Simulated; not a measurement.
# H_Se in CdSe (P6_3mc), charge −1

One charge state (−1) of a hydrogen on a lattice site in CdSe (P6_3mc), run in a cell of 72 host atoms with 1 Se taken out and 1 H put in.

Main program and level: unnamed code; plane-wave PAW DFT, r2SCAN and PBEsol; relaxation and single points of a defect supercell at fixed charge in a uniform background.

### Step 1. The structure

The cell holds 72 atoms: 36 Cd, 35 Se and 1 H. Cell: a = 13.023 Å, b = 13.023 Å, c = 14.159 Å, α = 90.0°, β = 90.0°, γ = 120.0°. It derives from CdSe (space group P6_3mc). Nearest the centre at fractional (0.556, 0.444, 0.438): H36 at 0.00 Å, Cd29 at 2.66 Å, Cd61 at 2.66 Å, Cd37 at 2.66 Å, Cd34 at 2.66 Å, Se27 at 4.34 Å, Se31 at 4.34 Å, Se59 at 4.34 Å. The cell carries charge −1.

Known beforehand: the electronic dielectric constant, (8.02, 8.02, 8.09), and the static one, (11.43, 11.43, 12.09), computed on the host (DFPT, PBEsol, on the r2SCAN cell), and a cell off the functional's own equilibrium shifts the ionic part.

The cell's shortest repeat is 13.0 Å.

### Step 2. Geometry, r2SCAN

Each atom starts 0.05 Å or so off its site in a random direction: a symmetric start keeps its symmetry, and would miss off-centre moves and Jahn–Teller distortions. Forces are taken at one point at (¼, ¼, ¼). The cell holds 1 electron more than the neutral one, with a uniform background that keeps it neutral on the whole.

File qm1.relax/input.yaml:

```yaml
crystal:
  lattice:
    - [13.02269577, 0.0, 0.0]
    - [-6.51134789, 11.27798537, 0.0]
    - [0.0, 0.0, 14.15932736]
  atoms:
    - { symbol: Cd, position: [0.11111111, 0.22222222, 2.861e-05] }
    - { symbol: Cd, position: [0.22222222, 0.11111111, 0.25002861] }
    - { symbol: Se, position: [0.11111111, 0.22222222, 0.18797139] }
    - { symbol: Se, position: [0.22222222, 0.11111111, 0.43797139] }
    - { symbol: Cd, position: [0.11111111, 0.22222222, 0.50002861] }
    - { symbol: Cd, position: [0.22222222, 0.11111111, 0.75002861] }
    - { symbol: Se, position: [0.11111111, 0.22222222, 0.68797139] }
    - { symbol: Se, position: [0.22222222, 0.11111111, 0.93797139] }
    - { symbol: Cd, position: [0.11111111, 0.55555556, 2.861e-05] }
    - { symbol: Cd, position: [0.22222222, 0.44444444, 0.25002861] }
    - { symbol: Se, position: [0.11111111, 0.55555556, 0.18797139] }
    - { symbol: Se, position: [0.22222222, 0.44444444, 0.43797139] }
    - { symbol: Cd, position: [0.11111111, 0.55555556, 0.50002861] }
    - { symbol: Cd, position: [0.22222222, 0.44444444, 0.75002861] }
    - { symbol: Se, position: [0.11111111, 0.55555556, 0.68797139] }
    - { symbol: Se, position: [0.22222222, 0.44444444, 0.93797139] }
    - { symbol: Cd, position: [0.11111111, 0.88888889, 2.861e-05] }
    - { symbol: Cd, position: [0.22222222, 0.77777778, 0.25002861] }
    - { symbol: Se, position: [0.11111111, 0.88888889, 0.18797139] }
    - { symbol: Se, position: [0.22222222, 0.77777778, 0.43797139] }
    - { symbol: Cd, position: [0.11111111, 0.88888889, 0.50002861] }
    - { symbol: Cd, position: [0.22222222, 0.77777778, 0.75002861] }
    - { symbol: Se, position: [0.11111111, 0.88888889, 0.68797139] }
    - { symbol: Se, position: [0.22222222, 0.77777778, 0.93797139] }
    - { symbol: Cd, position: [0.44444444, 0.22222222, 2.861e-05] }
    - { symbol: Cd, position: [0.55555556, 0.11111111, 0.25002861] }
    - { symbol: Se, position: [0.44444444, 0.22222222, 0.18797139] }
    - { symbol: Se, position: [0.55555556, 0.11111111, 0.43797139] }
    - { symbol: Cd, position: [0.44444444, 0.22222222, 0.50002861] }
    - { symbol: Cd, position: [0.55555556, 0.11111111, 0.75002861] }
    - { symbol: Se, position: [0.44444444, 0.22222222, 0.68797139] }
    - { symbol: Se, position: [0.55555556, 0.11111111, 0.93797139] }
    - { symbol: Cd, position: [0.44444444, 0.55555556, 2.861e-05] }
    - { symbol: Cd, position: [0.55555556, 0.44444444, 0.25002861] }
    - { symbol: Se, position: [0.44444444, 0.55555556, 0.18797139] }
    - { symbol: H, position: [0.55555556, 0.44444444, 0.43797139] }
    - { symbol: Cd, position: [0.44444444, 0.55555556, 0.50002861] }
    - { symbol: Cd, position: [0.55555556, 0.44444444, 0.75002861] }
    - { symbol: Se, position: [0.44444444, 0.55555556, 0.68797139] }
    - { symbol: Se, position: [0.55555556, 0.44444444, 0.93797139] }
    - { symbol: Cd, position: [0.44444444, 0.88888889, 2.861e-05] }
    - { symbol: Cd, position: [0.55555556, 0.77777778, 0.25002861] }
    - { symbol: Se, position: [0.44444444, 0.88888889, 0.18797139] }
    - { symbol: Se, position: [0.55555556, 0.77777778, 0.43797139] }
    - { symbol: Cd, position: [0.44444444, 0.88888889, 0.50002861] }
    - { symbol: Cd, position: [0.55555556, 0.77777778, 0.75002861] }
    - { symbol: Se, position: [0.44444444, 0.88888889, 0.68797139] }
    - { symbol: Se, position: [0.55555556, 0.77777778, 0.93797139] }
    - { symbol: Cd, position: [0.77777778, 0.22222222, 2.861e-05] }
    - { symbol: Cd, position: [0.88888889, 0.11111111, 0.25002861] }
    - { symbol: Se, position: [0.77777778, 0.22222222, 0.18797139] }
    - { symbol: Se, position: [0.88888889, 0.11111111, 0.43797139] }
    - { symbol: Cd, position: [0.77777778, 0.22222222, 0.50002861] }
    - { symbol: Cd, position: [0.88888889, 0.11111111, 0.75002861] }
    - { symbol: Se, position: [0.77777778, 0.22222222, 0.68797139] }
    - { symbol: Se, position: [0.88888889, 0.11111111, 0.93797139] }
    - { symbol: Cd, position: [0.77777778, 0.55555556, 2.861e-05] }
    - { symbol: Cd, position: [0.88888889, 0.44444444, 0.25002861] }
    - { symbol: Se, position: [0.77777778, 0.55555556, 0.18797139] }
    - { symbol: Se, position: [0.88888889, 0.44444444, 0.43797139] }
    - { symbol: Cd, position: [0.77777778, 0.55555556, 0.50002861] }
    - { symbol: Cd, position: [0.88888889, 0.44444444, 0.75002861] }
    - { symbol: Se, position: [0.77777778, 0.55555556, 0.68797139] }
    - { symbol: Se, position: [0.88888889, 0.44444444, 0.93797139] }
    - { symbol: Cd, position: [0.77777778, 0.88888889, 2.861e-05] }
    - { symbol: Cd, position: [0.88888889, 0.77777778, 0.25002861] }
    - { symbol: Se, position: [0.77777778, 0.88888889, 0.18797139] }
    - { symbol: Se, position: [0.88888889, 0.77777778, 0.43797139] }
    - { symbol: Cd, position: [0.77777778, 0.88888889, 0.50002861] }
    - { symbol: Cd, position: [0.88888889, 0.77777778, 0.75002861] }
    - { symbol: Se, position: [0.77777778, 0.88888889, 0.68797139] }
    - { symbol: Se, position: [0.88888889, 0.77777778, 0.93797139] }
  host:
    repeats: [3, 3, 2]
    atoms:
      - { symbol: Cd, position: [0.33333333, 0.66666667, 5.722e-05] }
      - { symbol: Cd, position: [0.66666667, 0.33333333, 0.50005722] }
      - { symbol: Se, position: [0.33333333, 0.66666667, 0.37594278] }
      - { symbol: Se, position: [0.66666667, 0.33333333, 0.87594278] }
total_charge: -1
basis:
  ecutwfc: 500
  xc_grid: 2
hamiltonian:
  xc: r2scan
  pseudopotentials: { kind: paw, paw: { folder: soft_1 } }
kpoints:
  mp_grid: { grid: [1, 1, 1], shift: [0.25, 0.25, 0.25] }
scf:
  occupations: { method: fixed }
  max_iter: 60
output:
  forces: true
  charged_corrections:
    epsilon: [8.02, 8.02, 8.09]
    static_epsilon: [11.43, 11.43, 12.09]
    defect_position: [0.555556, 0.444444, 0.437971]
relax:
  f_tol: 0.02
  max_steps: 80
  random_displacement: { amplitude: 0.05, seed: 816 }
checkpoint:
  write: "../qm1.relax.run"
  compress: false
  write_wavefunctions: true
  write_every: 100000
```

Started as:

```console
dft run input.yaml --threads 5 --pin off --max-ram 37683MiB --backend cuda --events-out ev --progress --plain --runs-dir out
```

Numbers of over 12 decimals in the logs are rounded to 6 here.

What it wrote:

```text
[... repeated set-up lines and file paths are left out, and long positions are rounded to six places ...]
Engine: dft, x86_64-unknown-linux-gnu
Pseudopotentials: kind: paw
Pseudopotential: Cd, paw, valence charge 20, recommended cutoff 500 eV (meta_gga), soft_1/Cd.paw
Pseudopotential: Se, paw, valence charge 16, recommended cutoff 500 eV (meta_gga), soft_1/Se.paw
Pseudopotential: H, paw, valence charge 1, recommended cutoff 500 eV (meta_gga), soft_1/H.paw
Functional definition: r2SCAN
  parameter k0 = 0.174
  parameter k1 = 0.065
  parameter a1 = 4.9479
  exchange = r2scan_x(k0 = k0, k1 = k1, a1 = a1)
  correlation = r2scan_c
device memory: the entry about to start is reckoned to put 10.9 GiB on a device that reports 78.6 GiB free
GPU FFT provider: cuFFT
GPU libraries: cuBLAS 13.8.2, cuFFT 12.4.0, cuSOLVER 12.3.4
Crystal: 72 atoms, lattice volume = 2079.577 Å³
Basis set: ecut = 500 eV, 52785 PW (Γ), exchange–correlation on 192×192×216 points (8 copies of the dense FFT grid, shifted against one another)
Bands: 770, of which v1, the nominal top of the filled ones, is band 641 counted from 1 (640 counted from 0)
Symmetry: 1 space group operations
k-points: 1
Non-local potential: Cd, projectors of the file, l = 0: 3, l = 1: 2, l = 2: 2, l = 3: 1
Non-local potential: Se, projectors of the file, l = 0: 2, l = 1: 2, l = 2: 3, l = 3: 1
Non-local potential: H, projectors of the file, l = 0: 2, l = 1: 1
PAW form: soft (Blöchl's): semilocal exchange-correlation on the pseudo side does not see the compensation charge
PAW frozen core: Cd, regenerated for the run's functional (the file was generated under x = pbe(κ = 0.804, μ = 0.219515), c = pbe(β = 0.066725))
PAW frozen core: Se, regenerated for the run's functional (the file was generated under x = pbe(κ = 0.804, μ = 0.219515), c = pbe(β = 0.066725))
PAW one-centre angular grid: Cd, 590 points (default); XC on 160 Gauss nodes
PAW one-centre angular grid: Se, 590 points (default); XC on 160 Gauss nodes
PAW one-centre angular grid: H, 302 points (default); XC on 160 Gauss nodes
Initial density: superposition of atomic densities (chi_scale 0.1, normalization cell), built separately for each of the 2 bonded fragments (scf.initial_density.interfragment_charge_transfer: auto; true builds it for the cell as a whole; [...]
Initial wavefunctions: pseudopotential atomic-orbital guess
GPU buffer pool allocated for 995328 grid points (all kernels)
GPU transforms: local potential and band sums: pruned to the plane-wave sphere, on 96×96×108
Functional: x = r2scan, c = r2scan; τ floored in thin density (d = 2e-4 eV/Å³)
SCF iter   1: F=—  HF=-489464.824684 eV  |F-HF|=—  |Δ(HF+E_count)|=         —  Δρ=5.01e-2  dr2=5.58e1  dr2_τ=1.15e-1  ethr=3.10e-3  ⟨swp⟩=5.0  Hψ=2105  notcnv=0  defer=127
preconditioner: auto → Resta (q_TF=auto, 2.517 Å⁻¹)  ε∞=3.5  [insulator: Δε(μ)=0.376 eV  Ē_g=13.038 eV  n_scr=562 (ndim 8)  ℏωp=20.7 eV  f_vac=0.175  ε∞_Penn≈3.5]
SCF iter   2: F=—  HF=-489450.809787 eV  |F-HF|=—  |Δ(HF+E_count)|=    1.40e1  Δρ=2.04e-2  dr2=5.94e0  dr2_τ=4.70e-1  ethr=3.10e-3  ⟨swp⟩=3.0  Hψ=1149  notcnv=0  defer=127
SCF iter   3: F=—  HF=-489449.954810 eV  |F-HF|=—  |Δ(HF+E_count)|=   8.55e-1  Δρ=8.91e-3  dr2=1.16e0  dr2_τ=1.92e-2  ethr=4.63e-4  ⟨swp⟩=3.0  Hψ=1307  notcnv=0  defer=126
SCF iter   4: F=—  HF=-489449.955248 eV  |F-HF|=—  |Δ(HF+E_count)|=   4.38e-4  Δρ=1.92e-3  dr2=1.99e-1  dr2_τ=3.14e-3  ethr=9.06e-5  ⟨swp⟩=3.0  Hψ=1147  notcnv=0  defer=127
SCF iter   5: F=—  HF=-489449.958549 eV  |F-HF|=—  |Δ(HF+E_count)|=   3.30e-3  Δρ=7.28e-4  dr2=2.15e-2  dr2_τ=5.88e-4  ethr=1.55e-5  ⟨swp⟩=3.0  Hψ=1137  notcnv=0  defer=127
SCF iter   6: F=—  HF=-489449.936050 eV  |F-HF|=—  |Δ(HF+E_count)|=   2.25e-2  Δρ=2.91e-4  dr2=2.26e-3  dr2_τ=5.32e-5  ethr=1.67e-6  ⟨swp⟩=3.0  Hψ=1124  notcnv=0  defer=127
SCF iter   7: F=—  HF=-489449.964563 eV  |F-HF|=—  |Δ(HF+E_count)|=   2.85e-2  Δρ=1.06e-4  dr2=4.08e-4  dr2_τ=1.16e-5  ethr=1.76e-7  ⟨swp⟩=2.0  Hψ=1265  notcnv=0  defer=127
SCF iter   8: F=—  HF=-489449.964745 eV  |F-HF|=—  |Δ(HF+E_count)|=   1.82e-4  Δρ=3.00e-5  dr2=2.33e-5  dr2_τ=4.48e-7  ethr=3.18e-8  ⟨swp⟩=2.0  Hψ=1142  notcnv=0  defer=127
SCF iter   9: F=-489449.964762 eV  HF=-489449.964764 eV  |F-HF|=1.50e-6  |Δ(HF+E_count)|=   1.94e-5  Δρ=8.86e-6  dr2=3.00e-6  dr2_τ=1.02e-7  ethr=7.80e-10  ⟨swp⟩=4.0  Hψ=2057  notcnv=0
SCF 1 converged in 9 iterations: F = -489449.964762 eV  dr2 = 3.00e-6
  greatest PAW one-centre occupation: 1.002 electrons in one spin orbital (limit 2), on the Cd atom at site 60 (counted from 0), in its partial waves of l = 0
relax step   1: F+E_penalty+E_count = -489449.96476249 eV  Δ(F+E_penalty+E_count) = +0.000e0 eV  max|allowed force component| = 6.305e-1 eV/Å  Δτ_max = 0.0000 Å  (9 SCF iters, dr2 threshold 1.00e-5 eV, accepted)
[... the SCF cycles and remarks between the steps are left out from here to the last step ...]
relax step   2: F+E_penalty+E_count = -489450.71159894 eV  Δ(F+E_penalty+E_count) = -7.468e-1 eV  max|allowed force component| = 4.606e-1 eV/Å  Δτ_max = 0.1949 Å  (8 SCF iters, dr2 threshold 2.48e-5 eV, accepted)
relax step   3: F+E_penalty+E_count = -489450.99113253 eV  Δ(F+E_penalty+E_count) = -2.795e-1 eV  max|allowed force component| = 3.417e-1 eV/Å  Δτ_max = 0.1937 Å  (7 SCF iters, dr2 threshold 1.33e-5 eV, accepted)
relax step   4: F+E_penalty+E_count = -489451.16605475 eV  Δ(F+E_penalty+E_count) = -1.749e-1 eV  max|allowed force component| = 3.687e-1 eV/Å  Δτ_max = 0.1985 Å  (6 SCF iters, dr2 threshold 6.23e-5 eV, accepted)
relax step   5: F+E_penalty+E_count = -489451.41846825 eV  Δ(F+E_penalty+E_count) = -2.524e-1 eV  max|allowed force component| = 4.234e-1 eV/Å  Δτ_max = 0.1949 Å  (6 SCF iters, dr2 threshold 7.48e-5 eV, accepted)
relax step   6: F+E_penalty+E_count = -489451.69615240 eV  Δ(F+E_penalty+E_count) = -2.777e-1 eV  max|allowed force component| = 4.414e-1 eV/Å  Δτ_max = 0.1987 Å  (6 SCF iters, dr2 threshold 1.00e-4 eV, accepted)
relax step   7: F+E_penalty+E_count = -489451.89849036 eV  Δ(F+E_penalty+E_count) = -2.023e-1 eV  max|allowed force component| = 5.301e-1 eV/Å  Δτ_max = 0.1977 Å  (5 SCF iters, dr2 threshold 1.00e-4 eV, accepted)
relax step   8: F+E_penalty+E_count = -489452.03975964 eV  Δ(F+E_penalty+E_count) = -1.413e-1 eV  max|allowed force component| = 3.930e-1 eV/Å  Δτ_max = 0.1958 Å  (5 SCF iters, dr2 threshold 1.00e-4 eV, accepted)
relax step   9: F+E_penalty+E_count = -489452.17707440 eV  Δ(F+E_penalty+E_count) = -1.373e-1 eV  max|allowed force component| = 4.393e-1 eV/Å  Δτ_max = 0.1966 Å  (5 SCF iters, dr2 threshold 8.49e-5 eV, accepted)
relax step  10: F+E_penalty+E_count = -489452.29534683 eV  Δ(F+E_penalty+E_count) = -1.183e-1 eV  max|allowed force component| = 2.739e-1 eV/Å  Δτ_max = 0.1961 Å  (5 SCF iters, dr2 threshold 1.00e-4 eV, accepted)
relax step  11: F+E_penalty+E_count = -489452.35402608 eV  Δ(F+E_penalty+E_count) = -5.868e-2 eV  max|allowed force component| = 2.392e-1 eV/Å  Δτ_max = 0.1928 Å  (6 SCF iters, dr2 threshold 2.92e-5 eV, accepted)
relax step  12: F+E_penalty+E_count = -489452.37980229 eV  Δ(F+E_penalty+E_count) = -2.578e-2 eV  max|allowed force component| = 9.285e-2 eV/Å  Δτ_max = 0.2000 Å  (6 SCF iters, dr2 threshold 2.22e-5 eV, accepted)
relax step  13: F+E_penalty+E_count = -489452.38682400 eV  Δ(F+E_penalty+E_count) = -7.022e-3 eV  max|allowed force component| = 8.185e-2 eV/Å  Δτ_max = 0.1004 Å  (8 SCF iters, dr2 threshold 1.30e-6 eV, accepted)
relax step  14: F+E_penalty+E_count = -489452.39139142 eV  Δ(F+E_penalty+E_count) = -4.567e-3 eV  max|allowed force component| = 2.958e-2 eV/Å  Δτ_max = 0.0270 Å  (7 SCF iters, dr2 threshold 1.01e-6 eV, accepted)
SCF iter   1: F=—  HF=-489452.342235 eV  |F-HF|=—  |Δ(HF+E_count)|=         —  Δρ=4.17e-4  dr2=3.07e-3  dr2_τ=3.98e-2  ethr=2.27e-6  ⟨swp⟩=5.0  Hψ=1800  notcnv=0  defer=127
SCF iter   2: F=—  HF=-489452.363439 eV  |F-HF|=—  |Δ(HF+E_count)|=   2.12e-2  Δρ=1.76e-4  dr2=3.31e-4  dr2_τ=3.72e-5  ethr=2.40e-7  ⟨swp⟩=3.0  Hψ=1605  notcnv=0  defer=127
SCF iter   3: F=—  HF=-489452.363677 eV  |F-HF|=—  |Δ(HF+E_count)|=   2.38e-4  Δρ=7.48e-5  dr2=6.79e-5  dr2_τ=6.49e-6  ethr=2.58e-8  ⟨swp⟩=2.0  Hψ=1287  notcnv=0  defer=126
SCF iter   4: F=—  HF=-489452.392013 eV  |F-HF|=—  |Δ(HF+E_count)|=   2.83e-2  Δρ=2.72e-5  dr2=1.52e-5  dr2_τ=4.95e-7  ethr=5.30e-9  ⟨swp⟩=2.0  Hψ=1287  notcnv=0  defer=124
SCF iter   5: F=—  HF=-489452.392019 eV  |F-HF|=—  |Δ(HF+E_count)|=   6.24e-6  Δρ=9.57e-6  dr2=2.67e-6  dr2_τ=3.23e-8  ethr=1.18e-9  ⟨swp⟩=2.0  Hψ=1287  notcnv=0  defer=124
SCF iter   6: F=—  HF=-489452.392019 eV  |F-HF|=—  |Δ(HF+E_count)|=   1.29e-7  Δρ=5.03e-6  dr2=7.17e-7  dr2_τ=3.56e-9  ethr=2.08e-10  ⟨swp⟩=2.0  Hψ=1287  notcnv=0  defer=124
SCF iter   7: F=—  HF=-489452.392019 eV  |F-HF|=—  |Δ(HF+E_count)|=   4.21e-8  Δρ=2.25e-6  dr2=1.28e-7  dr2_τ=1.01e-9  ethr=5.59e-11  ⟨swp⟩=2.0  Hψ=1287  notcnv=0  defer=124
SCF iter   8: F=-489452.392019 eV  HF=-489452.392019 eV  |F-HF|=8.15e-10  |Δ(HF+E_count)|=   1.36e-8  Δρ=3.60e-7  dr2=2.82e-9  dr2_τ=7.12e-11  ethr=7.80e-12  ⟨swp⟩=4.0  Hψ=2021  notcnv=0
SCF 15 converged in 8 iterations: F = -489452.392019 eV  dr2 = 2.82e-9
relax step  15: F+E_penalty+E_count = -489452.39201909 eV  Δ(F+E_penalty+E_count) = -6.277e-4 eV  max|allowed force component| = 8.997e-3 eV/Å  Δτ_max = 0.0104 Å  (8 SCF iters, accepted)
NSCF: frozen V_eff on 1 k-points
the band table was solved once a step of the walk had ended and its energy, with any forces and stress, was formed, with the checks that follow a solve (3117 applications of the Hamiltonian). They found nothing against the state; [...]
iter 1 solved again at ethr=1.00e-12 eV; its pass at ethr=3.10e-3 eV (dr2=2.93e-9 eV) is discarded
SCF iter   1: F=—  HF=-489452.392019 eV  |F-HF|=—  |Δ(HF+E_count)|=         —  Δρ=3.59e-7  dr2=2.81e-9  dr2_τ=7.10e-11  ethr=1.00e-12  ⟨swp⟩=2.0  Hψ=2778  notcnv=0
SCF iter   2: F=-489452.392019 eV  HF=-489452.392019 eV  |F-HF|=5.82e-11  |Δ(HF+E_count)|=  1.16e-10  Δρ=1.92e-7  dr2=9.51e-10  dr2_τ=3.08e-11  ethr=1.00e-12  ⟨swp⟩=2.0  Hψ=1415  notcnv=0
SCF 16 converged in 2 iterations: F = -489452.392019 eV  dr2 = 9.51e-10
NSCF: frozen V_eff on 1 k-points
the band table was solved once a step of the walk had ended and its energy, with any forces and stress, was formed, with the checks that follow a solve (2355 applications of the Hamiltonian). They found nothing against the state; [...]
SCF converged after 2 iterations
Free energy (F): -489452.392019 eV
Harris-Foulkes:  -489452.392019 eV  (|F-HF|=5.82e-11)
Internal energy: -489452.392019 eV  (E = F + TS)
E sigma→0 (E₀):  -489452.392019 eV
Fermi energy:    7.046241 eV
--- Per-component energies (eV) ---
  E_band       = -33792.315443
  E_kinetic    = 19755.775736
  E_local      = -238999.297364  (includes V_loc(G=0)·N_el)
  E_nonlocal   = -8016.009040
  E_hartree    = 115928.153186
  E_xc         = -8184.776939
  E_vxc        = -11209.981185  (∫ρ·V_xc dr)
  E_paw        = -223358.639152  (= ΣΔE_a)
  E_vpaw       = -27884.901201  (= ΣTr[D̂ρ^β])
  E_aug_tail   = 0.000099  (compensation charges beyond the density's cutoff)
  E_vtau       = 705.791503  (kinetic-family band-sum trace: ∫τ·v_τ [+ j·A + Jᵃ·Aᵃ] dr)
  E_ewald      = -146495.500414
  E_core_change = -82.098131  (= ΣΔE_core)
  E_smearing   = -0.000000  (= −TS)
  E_closure    = 0.000000  (closes the sum)
  E_deformation_potential = -12.400730  (in the stress; not in F)
  Σ components = -489452.392019   (vs F -489452.392019, Δ=0.00e0)
--- Forces (eV/Å), atoms counted from 1 ---
  atom   1  Cd    -0.00105650     0.00029464     0.00071694
  atom   2  Cd    -0.00174057    -0.00024429    -0.00102460
  [... 24 atoms left out ...]
  atom  27  Se     0.00129618     0.00306417     0.00479555
  [... 1 atom left out ...]
  atom  29  Cd    -0.00184615    -0.00449879     0.00892811
  [... 1 atom left out ...]
  atom  31  Se    -0.00077297    -0.00162958    -0.00794389
  [... 2 atoms left out ...]
  atom  34  Cd    -0.00844122    -0.00512296     0.00234710
  [... 1 atom left out ...]
  atom  36  H      0.00017382    -0.00115123    -0.00111612
  atom  37  Cd    -0.00186961    -0.00710156    -0.00402234
  [... 1 atom left out ...]
  atom  39  Se    -0.00389662    -0.00043900    -0.00034153
  [... 19 atoms left out ...]
  atom  59  Se     0.00332708     0.00152363    -0.00531752
  [... 1 atom left out ...]
  atom  61  Cd     0.00100803    -0.00297305    -0.00354068
  [... 1 atom left out ...]
  atom  63  Se     0.00201301     0.00133203     0.00348506
  [... 9 atoms left out ...]
  max |Σ_I F_I| component: 4.72e-3 eV/Å
--- Charged-cell corrections in eV (Makov–Payne, q = -1.000 e, ε = [11.430, 11.430, 12.090]) ---
  F (periodic)     = -489452.392019  (uncorrected; the corrections below are reported, never added to it)
  E_corr1          = +0.137775  (monopole, q²α_M/2ε̄L, of the cell on which ε is isotropic)
  F Makov-Payne    = -489452.254243  (F + E_corr1; no measured alignment; for a localised charge, not one spread in a band: unchecked)
  no potential alignment in this run, which stands beside a crystal: run the host's input off dft write-host-input, and read the two finished runs by dft place-levels (neither reads a slab, a wire or a sheet, whose cell leaves a vacuum)
--- Band table (eV) ---
  k-point 0: bands = ["-97.9860", "-97.9543", "-97.9255", "-97.9199", [... 762 left out ...] "14.8847", "14.9055", "14.9664", "14.9825"]
--- Relaxed structure (15 steps of the walk, 15 accepted, 0 SCFs on fresh bases) ---
  F+E_penalty+E_count = -489452.39201909 eV   max|allowed force component| = 8.997e-3 eV/Å
  atoms:
    - { symbol: Cd, position: [0.110641, 0.220365, -0.001568] }
    - { symbol: Cd, position: [0.216684, 0.101309, 0.249000] }
    [... 24 atoms left out ...]
    - { symbol: Se, position: [0.436806, 0.209004, 0.182911] }
    [... 1 atom left out ...]
    - { symbol: Cd, position: [0.458035, 0.268016, 0.455462] }
    [... 1 atom left out ...]
    - { symbol: Se, position: [0.449380, 0.231191, 0.664169] }
    [... 2 atoms left out ...]
    - { symbol: Cd, position: [0.526249, 0.410324, 0.294390] }
    [... 1 atom left out ...]
    - { symbol: H, position: [0.622338, 0.555858, 0.495494] }
    - { symbol: Cd, position: [0.476005, 0.556036, 0.497892] }
    [... 1 atom left out ...]
    - { symbol: Se, position: [0.446339, 0.554104, 0.686906] }
    [... 19 atoms left out ...]
    - { symbol: Se, position: [0.751577, 0.539016, 0.200036] }
    [... 1 atom left out ...]
    - { symbol: Cd, position: [0.773498, 0.574244, 0.508631] }
    [... 1 atom left out ...]
    - { symbol: Se, position: [0.780736, 0.555980, 0.695119] }
    [... 9 atoms left out ...]
```

Elapsed: 39 s, on 1 × NVIDIA H100 80GB HBM3 with 5 threads of AMD EPYC 7R13 (Zen 3), shared host; peak memory 4.1 GiB.

(Continued in part 2 of 2.)

[Logs are printed without paths, hosts, clocks, repeated set-up lines and the standing remarks that a program may print on its own settings, such as how far it seeks lower states.]

[Hosts, paths, dates, database ids (printed as entryN), source tags and the programs' standing remarks are cut or masked in the printed files.]

[A defect's name tells the site on which it was built; relaxed atoms can leave that site.]

[For some hosts the program warned that the k-mesh of the response run may be too coarse for force constants and the static dielectric constant; such warnings are not shown here.]
